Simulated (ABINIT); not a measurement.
## Beyond one shot: InP (F-43m)

Wanted: G0W0 and self-consistent gaps of InP (F-43m), with the cost of the cycles.

Main program and level: ABINIT 10.8.3; PBE and many-body steps on it, plane waves.

### Step 1. Set-up

The structure is cubic, space group F-43m (No. 216). The conventional cell has a = 5.869 Å, b = 5.869 Å, c = 5.869 Å, α = 90.00°, β = 90.00°, γ = 90.00°. Nearest to In lie 4 P at 2.54 Å. Nearest to P lie 4 In at 2.54 Å. Farther neighbours are not listed.

Structure file:

```cif
data_structure
_symmetry_space_group_name_H-M 'F-43m'
_symmetry_Int_Tables_number 216
_cell_length_a 5.8687
_cell_length_b 5.8687
_cell_length_c 5.8687
_cell_angle_alpha 90.000
_cell_angle_beta 90.000
_cell_angle_gamma 90.000
_cell_volume 202.13
loop_
_atom_site_label
_atom_site_type_symbol
_atom_site_symmetry_multiplicity
_atom_site_Wyckoff_symbol
_atom_site_fract_x
_atom_site_fract_y
_atom_site_fract_z
_atom_site_occupancy
In1 In 4 a 0.00000 0.00000 0.00000 1
P1 P 4 d 0.25000 0.25000 0.75000 1
```

The cell and positions come from the Crystallography Open Database and are kept as given unless a step says otherwise.

### Step 2. Empty states on the mesh, 4×4×4 mesh, 103 bands

This step: ABINIT 10.8.3; DFT, PBE, plane waves, norm-conserving pseudopotentials.

The sums over transitions need many empty states on a uniform mesh; this step solves for them.

run.abi

```
acell 3*1.0 Angstrom
rprim 
  -0.000000000000 2.934350000000 2.934350000000
  2.934350000000 -0.000000000000 2.934350000000
  2.934350000000 2.934350000000 -0.000000000000
ntypat 2
znucl 49 15
natom 2
typat 1 2
xred 
  0.000000000000 0.000000000000 0.000000000000
  0.250000000000 0.250000000000 0.250000000000
pp_dirpath "pseudos"
pseudos "In.upf, P.upf"
ecut 33
ngkpt 4 4 4
nshiftk 1
shiftk 0 0 0
kptopt 1
chksymbreak 0
irdden 1
istwfk *1
nband 103
prtvol 0
optdriver 6
gwr_task "HDIAGO"
paral_kgb 0
occopt 1
indata_prefix "in"
outdata_prefix "out"
tmpdata_prefix "tmp"
```

Started as:

```
OMP_NUM_THREADS=1 mpirun -n 8 abinit run.abi > log
```

The log of the run:

```text
.Version 10.8.3 of ABINIT. v10.8.2 released Aug 2026.

 Symmetries : space group F-4 3 m (#216); Bravais cF (face-center cubic)
[... echo of the input left out ...]
== DATASET  1 ==================================================================
-   mpi_nproc: 8, omp_nthreads: 1 (-1 if OMP is not activated)

--- !DatasetInfo
iteration_state: {dtset: 1, }
dimensions: {natom: 2, nkpt: 8, mband: 103, nsppol: 1, nspinor: 1, nspden: 1, mpw: 3119, }
cutoff_energies: {ecut:  33.0, pawecutdg:  -1.0, }
[...]
Direct band gap semiconductor
 Fundamental gap:     0.688 (eV)
   VBM:     4.922 (eV) at k: [ 0.0000E+00,  0.0000E+00,  0.0000E+00]
   CBM:     5.610 (eV) at k: [ 0.0000E+00,  0.0000E+00,  0.0000E+00]
 Direct gap:         0.688 (eV) at k: [ 0.0000E+00,  0.0000E+00,  0.0000E+00]

== END DATASET(S) ==============================================================
================================================================================

 -outvars: echo values of variables after computation  --------
           etotal      0.0000000000E+00
            nband         103
             nkpt           8
          spgroup         216
 [... the other variables as echoed above ...]

 Calculation completed.
```

Wall time 23 s (8 MPI ranks of Arm Neoverse V2, shared host); peak memory 4.5 GiB; 3 min of CPU time.

This step gave:

```yaml
gap: 0.6876 eV
k_of_the_valence_top: 0, 0, 0
k_of_the_conduction_bottom: 0, 0, 0
least_direct_gap: 0.6876 eV
k_points_computed: 8
lowest_point_of_the_top_converged_band_above_the_valence_top: 70.5521 eV
```

On this mesh the gap is 0.688 eV.

The density comes from a self-consistent run that is not shown.

### Step 3. Screening, 4×4×4 mesh, 95 bands, screening to 136.1 eV

The RPA dielectric matrix is built and inverted for each q.

This step: RPA screening on PBE, plane waves, norm-conserving pseudopotentials.

run.abi: that of step 2 with these lines changed.

```diff
@@ -20,10 +20,11 @@
 chksymbreak 0
-irdden 1
 istwfk *1
-nband 103
-prtvol 0
-optdriver 6
-gwr_task "HDIAGO"
-paral_kgb 0
 occopt 1
+irdwfk 1
+optdriver 3
+nband 95
+ecuteps 5
+inclvkb 2
+awtr 1
+symchi 1
 indata_prefix "in"
```

The log of the run:

```text
.Version 10.8.3 of ABINIT. v10.8.2 released Aug 2026.

 Symmetries : space group F-4 3 m (#216); Bravais cF (face-center cubic)
[... echo of the input left out ...]
== DATASET  1 ==================================================================
-   mpi_nproc: 8, omp_nthreads: 1 (-1 if OMP is not activated)

--- !DatasetInfo
iteration_state: {dtset: 1, }
dimensions: {natom: 2, nkpt: 8, mband: 95, nsppol: 1, nspinor: 1, nspden: 1, mpw: 3119, }
cutoff_energies: {ecut:  33.0, pawecutdg:  -1.0, }
electrons: {nelect:   2.60000000E+01, charge:   0.00000000E+00, occopt:   1.00000000E+00, tsmear:   1.00000000E-02, }

 SCREENING: Calculation of the susceptibility and dielectric matrices

 Based on a program developped by R.W. Godby, V. Olevano, G. Onida, and L. Reining.
 Incorporated in ABINIT by V. Olevano, G.-M. Rignanese, and M. Torrent.
.Using double precision arithmetic ; gwpc =  8

[... cell and pseudopotentials left out ...]
--------------------------------------------------------------------------------

 ==== K-mesh for the wavefunctions ====
 Number of points in the irreducible wedge :     8
[... list of points left out ...]
 Together with 24 symmetry operations and time-reversal symmetry
 yields    64 points in the full Brillouin Zone.

 ==== Q-mesh for the screening function ====
 Number of points in the irreducible wedge :     8
[... list of points left out ...]
 Together with 24 symmetry operations and time-reversal symmetry
 yields    64 points in the full Brillouin Zone.

 setmesh: FFT mesh size selected  =    27x   27x   27
          total number of points  =        19683

 vcoul_init : cutoff-mode = AUXILIARY_FUNCTION
 q-points for optical limit:   1
     1)      0.000010    0.000020    0.000030

- screening: taking advantage of time-reversal symmetry
- Maximum band index for partially occupied states nbvw = 13
- Remaining bands to be divided among processors   nbcw = 82
- Number of bands treated by each node ~10

 Number of electrons calculated from density =   26.0000; Expected =   26.0000
 average of density, n =  0.076245
 r_s =    1.4630
 omega_plasma =   26.6355 [eV]

 calculating chi0 at frequencies [eV] :
  1    0.000000E+00    0.000000E+00
  2    0.000000E+00    2.663552E+01

--------------------------------------------------------------------------------
  q-point number  1        q = ( 0.000000, 0.000000, 0.000000) [r.l.u.]
--------------------------------------------------------------------------------
[... chi0 elements left out ...]
 For q-point:  0.000010 0.000020 0.000030
  dielectric constant =  47.1730
  dielectric constant without local fields =  49.8017

  Average fulfillment of the sum rule on Im[epsilon] for q-point    1 :     57.77  [%]
[... wings left out ...]
  q-point number  2        q = ( 0.250000, 0.000000, 0.000000) [r.l.u.]
--------------------------------------------------------------------------------
[... chi0 elements left out ...]
  Average fulfillment of the sum rule on Im[epsilon] for q-point    2 :     70.29  [%]

 [... 6 further q-points ...]
```

Run time: 10 s. Hardware: 8 MPI ranks; peak memory 1.1 GiB.

This step gave:

- ε∞ with local fields, on this mesh, along the program's q direction: 47.17
- the same without local fields: 49.80
- plasma frequency: 26.64 eV
- plane waves in the screening matrix: 169

Local fields lower ε∞ by 5 %. On a Γ-centred mesh this coarse the value itself is usually too large, while a short band sum pulls it down.

### Step 4. G0W0

The self-energy is evaluated for the states that the input lists, and the levels follow from it, in one-shot runs by the linearised quasiparticle equation.

This step: G0W0 on PBE, plane waves, norm-conserving pseudopotentials.

run.abi: that of step 3 with these lines changed.

```diff
@@ -23,8 +23,15 @@
 irdwfk 1
-optdriver 3
+optdriver 4
 nband 95
+gwcalctyp 0
+ecutsigx 33
+symsigma 1
+nkptgw 1
+kptgw 
+  0.0000000000 0.0000000000 0.0000000000
+bdgw 
+  11 17
 ecuteps 5
-inclvkb 2
-awtr 1
-symchi 1
+irdscr 1
+ppmodel 1
 indata_prefix "in"
```

The log of the run:

```text
.Version 10.8.3 of ABINIT. v10.8.2 released Aug 2026.

 Symmetries : space group F-4 3 m (#216); Bravais cF (face-center cubic)
[... echo of the input left out ...]
== DATASET  1 ==================================================================
-   mpi_nproc: 8, omp_nthreads: 1 (-1 if OMP is not activated)

--- !DatasetInfo
iteration_state: {dtset: 1, }
dimensions: {natom: 2, nkpt: 8, mband: 95, nsppol: 1, nspinor: 1, nspden: 1, mpw: 3119, }
cutoff_energies: {ecut:  33.0, pawecutdg:  -1.0, }
electrons: {nelect:   2.60000000E+01, charge:   0.00000000E+00, occopt:   1.00000000E+00, tsmear:   1.00000000E-02, }

 SIGMA: Calculation of the GW corrections

 Based on a program developped by R.W. Godby, V. Olevano, G. Onida, and L. Reining.
 Incorporated in ABINIT by V. Olevano, G.-M. Rignanese, and M. Torrent.
.Using double precision arithmetic ; gwpc =  8

[... cell and pseudopotentials left out ...]
--------------------------------------------------------------------------------

 ==== K-mesh for the wavefunctions ====
 Number of points in the irreducible wedge :     8
[... list of points left out ...]
 Together with 24 symmetry operations and time-reversal symmetry
 yields    64 points in the full Brillouin Zone.

 ==== Q-mesh for screening function ====
 Number of points in the irreducible wedge :     8
[... list of points left out ...]
 Together with 24 symmetry operations and time-reversal symmetry
 yields    64 points in the full Brillouin Zone.

 vcoul_init : cutoff-mode = AUXILIARY_FUNCTION
 q-points for optical limit:   1
     1)      0.000010    0.000020    0.000030
 setmesh: FFT mesh size selected  =    45x   45x   45
          total number of points  =        91125

 Number of electrons calculated from density =   26.0000; Expected =   26.0000
 average of density, n =  0.076245
 r_s =    1.4630
 omega_plasma =   26.6355 [eV]

 === KS Band Gaps ===
  >>>> For spin  1
   Minimum direct gap =   0.6876 [eV], located at k-point      :   0.0000  0.0000  0.0000
   Fundamental gap    =   0.6876 [eV], Top of valence bands at :   0.0000  0.0000  0.0000
                                       Bottom of conduction at :   0.0000  0.0000  0.0000
 SIGMA fundamental parameters:
 PLASMON POLE MODEL  1
 number of plane-waves for SigmaX                 3119
 number of plane-waves for SigmaC and W            169
 number of plane-waves for wavefunctions          3119
 number of bands                                    95
 number of independent spin polarizations            1
 number of spinorial components                      1
 number of k-points in IBZ                           8
 number of q-points in IBZ                           8
 number of symmetry operations                      24
 number of k-points in BZ                           64
 number of q-points in BZ                           64
 number of frequencies for dSigma/dE                 9
 frequency step for dSigma/dE [eV]                0.25
 number of omega for Sigma on real axis              0
 max omega for Sigma on real axis  [eV]           0.00
 zcut for avoiding poles [eV]                     0.10

 EPSILON^-1 parameters (SCR file):
 dimension of the eps^-1 matrix on file            169
 dimension of the eps^-1 matrix used               169
 number of plane-waves for wavefunctions          3119
 number of bands                                    95
 number of q-points in IBZ                           8
 number of frequencies                               2
 number of real frequencies                          1
 number of imag frequencies                          1

 matrix elements of self-energy operator (all in [eV])

 Perturbative Calculation

--- !SelfEnergy_ee
iteration_state: {dtset: 1, }
kpoint     : [   0.000,    0.000,    0.000, ]
spin       : 1
KS_gap     :    0.688
QP_gap     :    1.343
Delta_QP_KS:    0.656
data: !SigmaeeData |
     Band     E0 <VxcDFT>   SigX SigC(E0)      Z dSigC/dE  Sig(E)    E-E0       E
       11   4.922 -12.904 -14.799   1.300   0.776  -0.289 -13.366  -0.462   4.461
       12   4.922 -12.904 -14.799   1.300   0.776  -0.289 -13.366  -0.462   4.461
       13   4.922 -12.904 -14.799   1.300   0.776  -0.289 -13.366  -0.462   4.461
       14   5.610 -11.727  -7.731  -3.751   0.791  -0.264 -11.533   0.194   5.804
       15   9.010 -10.776  -6.305  -4.158   0.795  -0.258 -10.527   0.249   9.259
       16   9.010 -10.776  -6.305  -4.158   0.795  -0.258 -10.527   0.249   9.259
       17   9.010 -10.776  -6.305  -4.158   0.795  -0.258 -10.527   0.249   9.259

== END DATASET(S) ==============================================================
================================================================================

 -outvars: echo values of variables after computation  --------
           etotal      0.0000000000E+00
            nband          95
             nkpt           8
          spgroup         216
 [... the other variables as echoed above ...]

 Calculation completed.
```

The job ended after 3.3 s (8 MPI ranks; peak memory 0.97 GiB; 25 s of CPU time).

Numbers from this step:

* G0W0 gap on the points computed: 1.343 eV
* starting gap on the mesh: 0.6876 eV
* k of the valence top: 0, 0, 0
* k of the conduction bottom: 0, 0, 0
* Z at the valence top: 0.776
* Z at the conduction bottom: 0.791
* least direct G0W0 gap on the computed points: 1.343 eV

The gap on the mesh goes from 0.69 eV to 1.34 eV, a correction of +0.66 eV.

### Step 5. QSGW, cycle 1

This step: QSGW on PBE, plane waves, norm-conserving pseudopotentials.

run.abi: that of step 4 with these lines changed.

```diff
@@ -25,10 +25,24 @@
 nband 95
-gwcalctyp 0
+gwcalctyp 28
 ecutsigx 33
-symsigma 1
-nkptgw 1
+symsigma 0
+nkptgw 8
 kptgw 
   0.0000000000 0.0000000000 0.0000000000
+  0.2500000000 0.0000000000 0.0000000000
+  0.5000000000 0.0000000000 0.0000000000
+  0.2500000000 0.2500000000 0.0000000000
+  0.5000000000 0.2500000000 0.0000000000
+  -0.2500000000 0.2500000000 0.0000000000
+  0.5000000000 0.5000000000 0.0000000000
+  -0.2500000000 0.5000000000 0.2500000000
 bdgw 
-  11 17
+  11 23
+  11 23
+  11 23
+  11 23
+  11 23
+  11 23
+  11 23
+  11 23
 ecuteps 5
@@ -36,2 +50,3 @@
 ppmodel 1
+rhoqpmix 0.3
 indata_prefix "in"
```

The log of the run:

```text
.Version 10.8.3 of ABINIT. v10.8.2 released Aug 2026.

 Symmetries : space group F-4 3 m (#216); Bravais cF (face-center cubic)
[... echo of the input left out ...]
== DATASET  1 ==================================================================
-   mpi_nproc: 8, omp_nthreads: 1 (-1 if OMP is not activated)

--- !DatasetInfo
iteration_state: {dtset: 1, }
dimensions: {natom: 2, nkpt: 8, mband: 95, nsppol: 1, nspinor: 1, nspden: 1, mpw: 3119, }
cutoff_energies: {ecut:  33.0, pawecutdg:  -1.0, }
electrons: {nelect:   2.60000000E+01, charge:   0.00000000E+00, occopt:   1.00000000E+00, tsmear:   1.00000000E-02, }

 SIGMA: Calculation of the GW corrections

 Based on a program developped by R.W. Godby, V. Olevano, G. Onida, and L. Reining.
 Incorporated in ABINIT by V. Olevano, G.-M. Rignanese, and M. Torrent.
.Using double precision arithmetic ; gwpc =  8

[... cell and pseudopotentials left out ...]
--------------------------------------------------------------------------------

 ==== K-mesh for the wavefunctions ====
 Number of points in the irreducible wedge :     8
[... list of points left out ...]
 Together with 24 symmetry operations and time-reversal symmetry
 yields    64 points in the full Brillouin Zone.

 ==== Q-mesh for screening function ====
 Number of points in the irreducible wedge :     8
[... list of points left out ...]
 Together with 24 symmetry operations and time-reversal symmetry
 yields    64 points in the full Brillouin Zone.

 vcoul_init : cutoff-mode = AUXILIARY_FUNCTION
 q-points for optical limit:   1
     1)      0.000010    0.000020    0.000030
 setmesh: FFT mesh size selected  =    45x   45x   45
          total number of points  =        91125

 Number of electrons calculated from density =   26.0000; Expected =   26.0000
[...]
spin       : 1
KS_gap     :    4.074
QP_gap     :    4.729
Delta_QP_KS:    0.655
data: !SigmaeeData |
     Band     E_DFT   <VxcDFT>   E(N-1)  <Hhartree>   SigX  SigC[E(N-1)]    Z     dSigC/dE  Sig[E(N)]  DeltaE  E(N)_pert E(N)_diago
[...]
--- !SelfEnergy_ee
iteration_state: {dtset: 1, }
kpoint     : [  -0.250,    0.500,    0.250, ]
spin       : 1
KS_gap     :    7.186
QP_gap     :    7.947
Delta_QP_KS:    0.761
data: !SigmaeeData |
     Band     E_DFT   <VxcDFT>   E(N-1)  <Hhartree>   SigX  SigC[E(N-1)]    Z     dSigC/dE  Sig[E(N)]  DeltaE  E(N)_pert E(N)_diago
[...]
22    19.405    -8.931    19.405    28.336    -2.766    -6.278     1.000     0.000    -9.045    -0.113    19.292    19.308
       23    21.611   -11.083    21.611    32.694    -3.941    -7.186     1.000     0.000   -11.127    -0.044    21.567    21.576

 New Fermi energy :        1.864042E-01 Ha ,    5.072317E+00 eV

 === QP Band Gaps ===
  >>>> For spin  1
   Minimum direct gap =   1.4899 [eV], located at k-point      :   0.0000  0.0000  0.0000
   Fundamental gap    =   1.4899 [eV], Top of valence bands at :   0.0000  0.0000  0.0000
                                       Bottom of conduction at :   0.0000  0.0000  0.0000

 writing QP data on file : out_QPS

 Convergence of QP corrections
 >>>>> For spin  1 <<<<<
.  kptgw no:  1; Maximum DeltaE = (   0.000   0.000) for band index:  1
.  kptgw no:  2; Maximum DeltaE = (   0.245  -0.000) for band index:  1
.  kptgw no:  3; Maximum DeltaE = (   0.235  -0.000) for band index:  1
[...]
.  kptgw no:  7; Maximum DeltaE = (   0.068  -0.001) for band index:  3
.  kptgw no:  8; Maximum DeltaE = (   0.143   0.000) for band index:  2

== END DATASET(S) ==============================================================
================================================================================

 -outvars: echo values of variables after computation  --------
           etotal      0.0000000000E+00
            nband          95
             nkpt           8
          spgroup         216
 [... the other variables as echoed above ...]

 Calculation completed.
```

Wall time 61 s (8 MPI ranks); peak memory 2.4 GiB; 8.1 min of CPU time.

This step gave:

| Item | Value |
| --- | --- |
| quasiparticle gap on the mesh | 1.490 eV |
| gap of the density functional on the mesh | 0.6876 eV |
| k of the valence top | 0, 0, 0 |
| k of the conduction bottom | 0, 0, 0 |
| Z at the valence top | 1 |
| Z at the conduction bottom | 1 |
| least direct quasiparticle gap on the computed points | 1.490 eV |

Against G0W0 in ABINIT (4×4×4 mesh, 95 bands, screening to 136.1 eV, Godby-Needs plasmon pole), the gap moves by +0.147 eV.

[end of part 1 of 3]

[Paths, hosts, dates, memory and timing lines, banners, echoed tables and standing remarks are left out of the program output.]

[Logs are printed without paths, hosts, clocks, repeated set-up lines and the standing remarks that a program may print on its own settings, such as how far it seeks lower states.]

[Runs of the session that timed out or met a known fault of the program may be left out.]

[Hosts, paths, dates, database ids (printed as entryN), source tags and the programs' standing remarks are cut or masked in the printed files.]

[G0W0 gaps are taken among the corrected bands and points alone; a level outside them can change the order at an edge.]

[Where the unnamed code stands beside ABINIT at settings called matched, ABINIT's density can come from a denser mesh and the files from another edition; pairs whose starting gaps differed by over 0.03 eV were left out, so agreement reads better than it is.]
